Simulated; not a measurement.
## Sb_Zn-S_F (+1) in a 40-atom cell of KZnF3 (Pm-3m)

How does the lattice of KZnF3 (Pm-3m) respond to Sb_Zn-S_F at charge +1, and which states lie at the filling edge? The model is a cell of 40 host atoms with 1 Zn and 1 F taken out and 1 Sb and 1 S put in.

Method: plane-wave PAW DFT, PBEsol; relaxation and single points of a defect supercell at fixed charge in a uniform background.

Report form: the programs' logs are mostly left out.

**1. Set-up**

The cell holds 40 atoms: 8 K, 7 Zn, 1 S, 23 F and 1 Sb. Its edges and angles: a = 8.104 Å, b = 8.104 Å, c = 8.104 Å, α = 90.0°, β = 90.0°, γ = 90.0°. It derives from KZnF3 (space group Pm-3m). Nearest the centre at fractional (0.875, 0.250, 0.250): S3 at 1.01 Å, Sb22 at 1.01 Å, F24 at 2.27 Å, F30 at 2.27 Å, F25 at 2.27 Å, F34 at 2.27 Å, Zn2 at 3.04 Å, K1 at 3.04 Å. The cell carries charge +1.

Screening for the image-charge correction: ε∞ = 2.43, ε0 = 9.94, computed on the host (DFPT, PBEsol).

The cell's shortest repeat is 8.1 Å.

The run is spin-polarised, with the moment locked to 1 μB.

**2. Geometry, PBEsol**

Each atom starts 0.05 Å or so off its site in a random direction: a symmetric start keeps its symmetry, and would miss off-centre moves and Jahn–Teller distortions. Forces are taken at one point at (¼, ¼, ¼). The cell holds 1 electron fewer than the neutral one, with a uniform background that keeps it neutral on the whole. The electron count is odd, so at least one spin is unpaired; this run locks the moment at 1 μB.

File qp1_M1.relax/input.yaml:

```yaml
crystal:
  lattice:
    - [8.10382899, 0.0, 0.0]
    - [0.0, 8.10382899, 0.0]
    - [0.0, 0.0, 8.10382899]
  atoms:
    - { symbol: K, position: [0.0, 0.0, 0.0] }
    - { symbol: Zn, position: [0.25, 0.25, 0.25] }
    - { symbol: S, position: [0.0, 0.25, 0.25] }
    - { symbol: F, position: [0.25, 0.0, 0.25] }
    - { symbol: F, position: [0.25, 0.25, 0.0] }
    - { symbol: K, position: [0.0, 0.0, 0.5] }
    - { symbol: Zn, position: [0.25, 0.25, 0.75] }
    - { symbol: F, position: [0.0, 0.25, 0.75] }
    - { symbol: F, position: [0.25, 0.0, 0.75] }
    - { symbol: F, position: [0.25, 0.25, 0.5] }
    - { symbol: K, position: [0.0, 0.5, 0.0] }
    - { symbol: Zn, position: [0.25, 0.75, 0.25] }
    - { symbol: F, position: [0.0, 0.75, 0.25] }
    - { symbol: F, position: [0.25, 0.5, 0.25] }
    - { symbol: F, position: [0.25, 0.75, 0.0] }
    - { symbol: K, position: [0.0, 0.5, 0.5] }
    - { symbol: Zn, position: [0.25, 0.75, 0.75] }
    - { symbol: F, position: [0.0, 0.75, 0.75] }
    - { symbol: F, position: [0.25, 0.5, 0.75] }
    - { symbol: F, position: [0.25, 0.75, 0.5] }
    - { symbol: K, position: [0.5, 0.0, 0.0] }
    - { symbol: Sb, position: [0.75, 0.25, 0.25] }
    - { symbol: F, position: [0.5, 0.25, 0.25] }
    - { symbol: F, position: [0.75, 0.0, 0.25] }
    - { symbol: F, position: [0.75, 0.25, 0.0] }
    - { symbol: K, position: [0.5, 0.0, 0.5] }
    - { symbol: Zn, position: [0.75, 0.25, 0.75] }
    - { symbol: F, position: [0.5, 0.25, 0.75] }
    - { symbol: F, position: [0.75, 0.0, 0.75] }
    - { symbol: F, position: [0.75, 0.25, 0.5] }
    - { symbol: K, position: [0.5, 0.5, 0.0] }
    - { symbol: Zn, position: [0.75, 0.75, 0.25] }
    - { symbol: F, position: [0.5, 0.75, 0.25] }
    - { symbol: F, position: [0.75, 0.5, 0.25] }
    - { symbol: F, position: [0.75, 0.75, 0.0] }
    - { symbol: K, position: [0.5, 0.5, 0.5] }
    - { symbol: Zn, position: [0.75, 0.75, 0.75] }
    - { symbol: F, position: [0.5, 0.75, 0.75] }
    - { symbol: F, position: [0.75, 0.5, 0.75] }
    - { symbol: F, position: [0.75, 0.75, 0.5] }
  host:
    repeats: [2, 2, 2]
    atoms:
      - { symbol: K, position: [0.0, 0.0, 0.0] }
      - { symbol: Zn, position: [0.5, 0.5, 0.5] }
      - { symbol: F, position: [0.0, 0.5, 0.5] }
      - { symbol: F, position: [0.5, 0.0, 0.5] }
      - { symbol: F, position: [0.5, 0.5, 0.0] }
total_charge: 1
basis:
  ecutwfc: 420
  xc_grid: 2
hamiltonian:
  xc: pbesol
kpoints:
  mp_grid: { grid: [1, 1, 1], shift: [0.25, 0.25, 0.25] }
magnetization:
  spin_polarized: true
  initial_magnetization: 1
  spin_locking: { lock_magnetization: hard }
scf:
  occupations: { method: fixed }
  max_iter: 80
output:
  forces: true
  charged_corrections:
    epsilon: 2.43
    static_epsilon: 9.94
    defect_position: [0.875, 0.25, 0.25]
relax:
  f_tol: 0.02
  max_steps: 80
  random_displacement: { amplitude: 0.05, seed: 2013 }
checkpoint:
  write: "../qp1_M1.relax.run"
  compress: false
  write_wavefunctions: true
  write_every: 100000
```

Command:

```sh
> dft run input.yaml --threads 2 --pin off --max-ram 3768MiB --backend cpu --events-out ev --progress --plain --runs-dir out
```

Wall time 6 min (2 threads of Arm Neoverse V1, shared host); peak memory 1.5 GiB.

The steps of the relaxation:

```
step  energy less that of the first step (eV)  largest force component (eV/Å)
   1                                   0.0000                          2.3554
   2                                  -1.1914                          1.0555
   3                                  -1.6648                          0.3377
   4                                  -1.8638                          0.3643
   5                                  -2.0221                          0.2634
   6                                  -2.1044                          0.2023
   7                                  -2.1235                          0.0340
   8                                  -2.1256                          0.0227
   9                                  -2.1262                          0.0305
  10                                  -2.1299                          0.0153
  11                                  -2.1299                          0.0153
  12                                  -2.1247                          0.0724
  13                                  -2.1322                          0.0221
  14                                  -2.1323                          0.0253
  15                                  -2.1343                          0.0102
  16                                  -2.1343                          0.0102
  17                                  -2.1348                          0.0103
  18                                  -2.1349                          0.0116
```

Relaxation step 12 was tried and not accepted.

The atoms that moved most (Å, from the sites as typed, ahead of the random displacement, the mean shift of all atoms taken out):

```
atom      dx      dy      dz  length
  S3   0.099  -0.205  -0.680   0.717
 F25  -0.600   0.093   0.009   0.608
 F23  -0.044   0.156   0.565   0.588
  K1   0.004  -0.386  -0.322   0.503
  F5   0.465   0.024   0.014   0.465
 F24  -0.422  -0.015  -0.048   0.425
  F4   0.312  -0.019   0.080   0.323
 F30   0.281  -0.150   0.044   0.322
```

The relaxed structure:

```xyz
40
Lattice="8.1038 0.0000 0.0000 0.0000 8.1038 0.0000 0.0000 0.0000 8.1038" Properties=species:S:1:pos:R:3 pbc="T T T"
K     0.0087   -0.3876   -0.3225
Zn    2.1262    2.0540    2.1455
S     0.1037    1.8193    1.3452
F     2.3428   -0.0211    2.1058
F     2.4955    2.0478    0.0135
K     0.1407   -0.0721    4.1020
Zn    2.0583    2.0250    6.1623
F    -0.0238    2.0250    6.2839
F     2.0195   -0.0194    6.0899
F     1.8316    2.0318    4.1562
K     0.0732    4.2830   -0.1833
Zn    2.0638    6.1120    2.0245
F    -0.0147    6.2015    2.0017
F     2.0569    4.1109    2.0684
F     2.0130    6.0837   -0.0286
K     0.1145    4.0975    4.0974
Zn    2.0428    6.0687    6.0441
F    -0.0010    6.0147    5.9300
F     2.0327    4.0630    6.1017
F     2.0465    6.0873    4.0547
K     3.9531   -0.1318   -0.0990
Sb    6.0405    2.0277    2.0392
F     4.0126    2.1804    2.5907
F     5.6603   -0.0166    1.9777
F     5.4825    2.1170    0.0086
K     3.9944   -0.0751    4.1870
Zn    6.0748    2.0201    6.1379
F     4.0940    2.0267    5.8039
F     6.0654   -0.0076    6.1815
F     6.3639    1.8738    4.0960
K     3.9459    4.2142   -0.0658
Zn    6.0797    6.1084    2.0227
F     4.0914    5.9319    1.9789
F     6.0950    4.1080    2.2660
F     6.1096    5.9878   -0.0114
K     3.9803    4.2084    4.1793
Zn    6.0679    6.0612    6.0324
F     4.0593    6.0775    6.0845
F     6.0901    4.0378    6.0093
F     6.0674    6.2165    4.0347
```

The largest force component ends at 0.0116 eV/Å, within the tolerance of 0.02 eV/Å. The energy fell by 2.13 eV, counted from the randomly displaced start.

The atoms nearest to the centre after the run:

```
atom  distance (Å)
Sb22         1.050
  S3         1.324
 F30         2.199
 F34         2.320
 F24         2.494
 F25         2.582
 F23         3.133
 K16         3.139
 Zn2         3.142
  K6         3.169
```

**3. Single point on the relaxed structure**

This run also reports how far each state near the gap is spread, and the spin density at the nuclei.

File qp1_M1.point/input.yaml:

```yaml
crystal:
  checkpoint: "../qp1_M1.relax.run"
  host: checkpoint
total_charge: 1
basis:
  ecutwfc: 420
  xc_grid: 2
hamiltonian:
  xc: pbesol
kpoints:
  mp_grid: { grid: [1, 1, 1], shift: [0.25, 0.25, 0.25] }
magnetization:
  spin_polarized: true
  initial_magnetization: 1
  spin_locking: { lock_magnetization: hard }
scf:
  occupations: { method: fixed }
  max_iter: 80
output:
  forces: true
  eigenvalues: true
  charged_corrections:
    epsilon: 2.43
    static_epsilon: 9.94
    defect_position: [0.875, 0.25, 0.25]
  eigenstates: { localisation: true }
  populations: true
  efg: {}
checkpoint:
  read: "../qp1_M1.relax.run"
  write: "../qp1_M1.point.run"
  compress: false
  write_wavefunctions: false
  write_every: 100000
```

Run time: 29 s. Hardware: 2 threads; peak memory 1.4 GiB.

States next to the filling edge at the first k-point, on the run's own zero (eigenstates.tsv). The participation number counts the atoms that a state is spread over, of 40; bands count from 0.

```
spin  band  energy (eV)  occupation  participation  largest share on  share
down   162        4.054        1.00           19.1                S3   0.12
down   163        4.259        1.00           15.2              Zn37   0.11
down   164        4.319        1.00           15.1              Zn17   0.12
down   165        4.390        1.00           17.2               Zn7   0.10
down   166        4.994        1.00            2.8                S3   0.58
down   167        5.103        1.00            2.1                S3   0.69
down   168        6.763        0.00            7.5              Sb22   0.25
down   169        9.652        0.00           28.3              Zn37   0.08
down   170       10.188        0.00           11.8              Sb22   0.22
down   171       10.389        0.00           14.0              Sb22   0.19
down   172       11.052        0.00           20.4              Sb22   0.12
  up   163        4.255        1.00           14.8              Zn37   0.12
  up   164        4.315        1.00           14.8              Zn17   0.12
  up   165        4.380        1.00           17.4               Zn7   0.10
  up   166        4.904        1.00            2.9                S3   0.58
  up   167        5.013        1.00            2.1                S3   0.68
  up   168        6.384        1.00            7.6              Sb22   0.25
  up   169        9.601        0.00           28.4              Zn37   0.07
  up   170       10.039        0.00           10.2              Sb22   0.24
  up   171       10.262        0.00           12.9              Sb22   0.20
  up   172       10.951        0.00           17.5              Sb22   0.14
  up   173       11.095        0.00           22.5              Zn12   0.11
```

Under PBEsol at one point at (¼, ¼, ¼), the highest filled state is spin up, spread over 8 of 40 atoms, and the lowest empty one, 0.38 eV above it, is spin down, spread over 7 of 40 atoms.

Valence electrons by atom (Löwdin), nearest atoms first, with the excess over far atoms of the same element, which can also hold differences between inequivalent host sites (the log counts sites from 0):

```
atom  distance from the centre (Å)  electrons  excess
Sb22                          1.05     13.247       -
  S3                          1.32      6.633       -
 F30                          2.20      7.585  -0.128
 F34                          2.32      7.589  -0.123
 F24                          2.49      7.584  -0.129
 F25                          2.58      7.585  -0.128
 F23                          3.13      7.577  -0.136
 K16                          3.14      8.198   0.001
```

The largest moments in the atoms' spheres: S3 0.14, Sb22 0.14, F23 0.10, F25 0.05, F34 0.05, F30 0.05 μB.

Contact couplings A = (2/3) μ0 ge μB gN μN ρs / (2S h), for each element's most abundant magnetic isotope:

```
atom  isotope  distance from the centre (Å)  contact spin density (e/Å³)  A (MHz)
Sb22    121Sb                          1.05                         80.4  12825.1
 F23      19F                          3.13                         1.39    864.0
 F34      19F                          2.32                        0.701    437.1
 F25      19F                          2.58                        0.697    434.5
 F24      19F                          2.49                        0.615    383.7
 F30      19F                          2.20                        0.548    341.6
  F5      19F                          4.04                        0.238    148.2
  F4      19F                          3.93                        0.104     65.0
 Zn2     67Zn                          3.14                         1.55     64.2
 F10      19F                          3.55                       0.0619     38.6
```

**4. One more run at this charge**

The same structure is run with another model, to see what that does to the forces and levels; the change is named below.

File qp1_M1.try1/input.yaml:

```yaml
crystal:
  lattice:
    - [8.10382899, 0.0, 0.0]
    - [0.0, 8.10382899, 0.0]
    - [0.0, 0.0, 8.10382899]
  atoms:
    - { symbol: K, position: [0.00107388, -0.04782462, -0.03979784] }
    - { symbol: Zn, position: [0.262371, 0.2534605, 0.26475607] }
    - { symbol: S, position: [0.01279711, 0.22450205, 0.16600113] }
[... 2 atom lines left out ...]
    - { symbol: K, position: [0.01735849, -0.00889771, 0.50617544] }
[... 4 atom lines left out ...]
    - { symbol: K, position: [0.00903462, 0.52851819, -0.02261788] }
[... 4 atom lines left out ...]
    - { symbol: K, position: [0.0141253, 0.50562165, 0.50561679] }
[... 5 atom lines left out ...]
    - { symbol: Sb, position: [0.74539424, 0.25021279, 0.25163873] }
    - { symbol: F, position: [0.49515147, 0.26906191, 0.31968738] }
    - { symbol: F, position: [0.69847502, -0.00204419, 0.2440451] }
    - { symbol: F, position: [0.67653072, 0.26123599, 0.00105869] }
[... 4 atom lines left out ...]
    - { symbol: F, position: [0.78529379, 0.23122032, 0.50544201] }
[... 3 atom lines left out ...]
    - { symbol: F, position: [0.75211167, 0.50691938, 0.27962386] }
[... 5 atom lines left out ...]
    - { symbol: F, position: [0.74870751, 0.76710606, 0.49787516] }
  host:
    repeats: [2, 2, 2]
    atoms:
      - { symbol: K, position: [0.0, 0.0, 0.0] }
      - { symbol: Zn, position: [0.5, 0.5, 0.5] }
      - { symbol: F, position: [0.0, 0.5, 0.5] }
      - { symbol: F, position: [0.5, 0.0, 0.5] }
      - { symbol: F, position: [0.5, 0.5, 0.0] }
total_charge: 1
basis:
  ecutwfc: 420
  xc_grid: 2
hamiltonian:
  xc: r2scan
kpoints:
  mp_grid: { grid: [1, 1, 1], shift: [0.25, 0.25, 0.25] }
magnetization:
  spin_polarized: true
  initial_magnetization: 1
  spin_locking: { lock_magnetization: hard }
scf:
  occupations: { method: fixed }
  max_iter: 80
output:
  forces: true
  eigenvalues: true
  charged_corrections:
    epsilon: 2.43
    static_epsilon: 9.94
    defect_position: [0.875, 0.25, 0.25]
```

Elapsed: 74 s, on 2 threads; peak memory 1.6 GiB; 2.4 min of CPU time.

The change under test: hamiltonian.xc = "r2scan" (was "pbesol"). Keys that steer the run, such as step limits, occupations and the start, can differ too, as the input shows.

With another functional, other potentials or another cell content the total energies don't compare. The largest force component is 0.329 eV/Å, against 0.012 at the end of the first run.

From the caveats of place-levels on the PBEsol run of this state at one point at (¼, ¼, ¼), each cut to its opening words:

- charge +1 (1 μB): how wide its charge is, is not read beside other atoms or cores, and a band state would take no correction
- charge +1 (1 μB): its alignment with the host at atomic sites is doubtful: the mean over the far sites moves by +0.0711 eV from their farther parts to their nearer, more than [...]
- charge +1 (1 μB): its displacements don't fall off away from the defect: farther atoms stand 0.06 Å off the host's places

**5. Outcome**

* charge: +1
* total moment: 1.00 μB, locked in the input
* energy gained in the first finished relaxation of this state as set up: 2.13 eV, from the randomly displaced start
* largest displacement from the ideal sites: 0.72 Å
* atoms nearest to the centre: Sb 1.05, S 1.32, F 2.20, F 2.32, F 2.49, F 2.58 Å
* correction by place-levels, image charge and alignment (PBEsol): 0.83 eV
* highest filled state at the first k-point: spin up, spread over 8 of 40 atoms
* lowest empty state at the first k-point: 0.38 eV above it, spin down, spread over 7 of 40 atoms
* largest moment in an atom's sphere: 0.14 μB on S3; 1 other comes within a tenth of that
* largest contact hyperfine coupling: 12825 MHz (121Sb, Sb22)

In words: At charge +1 the cell relaxes by 2.13 eV from its start (a figure that depends in part on that start) in its first finished relaxation; after the last one (PBEsol) atoms stand up to 0.72 Å from the ideal sites; at the first k-point the highest filled state is spread over 8 of 40 atoms and the lowest empty one lies 0.38 eV above it. place-levels (PBEsol) holds charge +1 at 1 μB, and puts (+1/0) at 1.34 eV above the valence top, with a gap of 3.71 eV. The energy fell by 2.135 eV from the randomly displaced start; against the sites as typed, S3 ends farthest off, by 0.72 Å, once the mean shift is taken out. Keep in mind: one k-point off the zone centre stands for the whole zone; the images are only 8.1 Å apart; PBEsol makes the gap too small and tends to spread out bound carriers; spin–orbit coupling, which can matter with heavy atoms, is left out.

[Logs are printed without paths, hosts, clocks, repeated set-up lines and the standing remarks that a program may print on its own settings, such as how far it seeks lower states.]

[Hosts, paths, dates, database ids (printed as entryN), source tags and the programs' standing remarks are cut or masked in the printed files.]

[A defect's name tells the site on which it was built; relaxed atoms can leave that site.]

[For some hosts the program warned that the k-mesh of the response run may be too coarse for force constants and the static dielectric constant; such warnings are not shown here.]
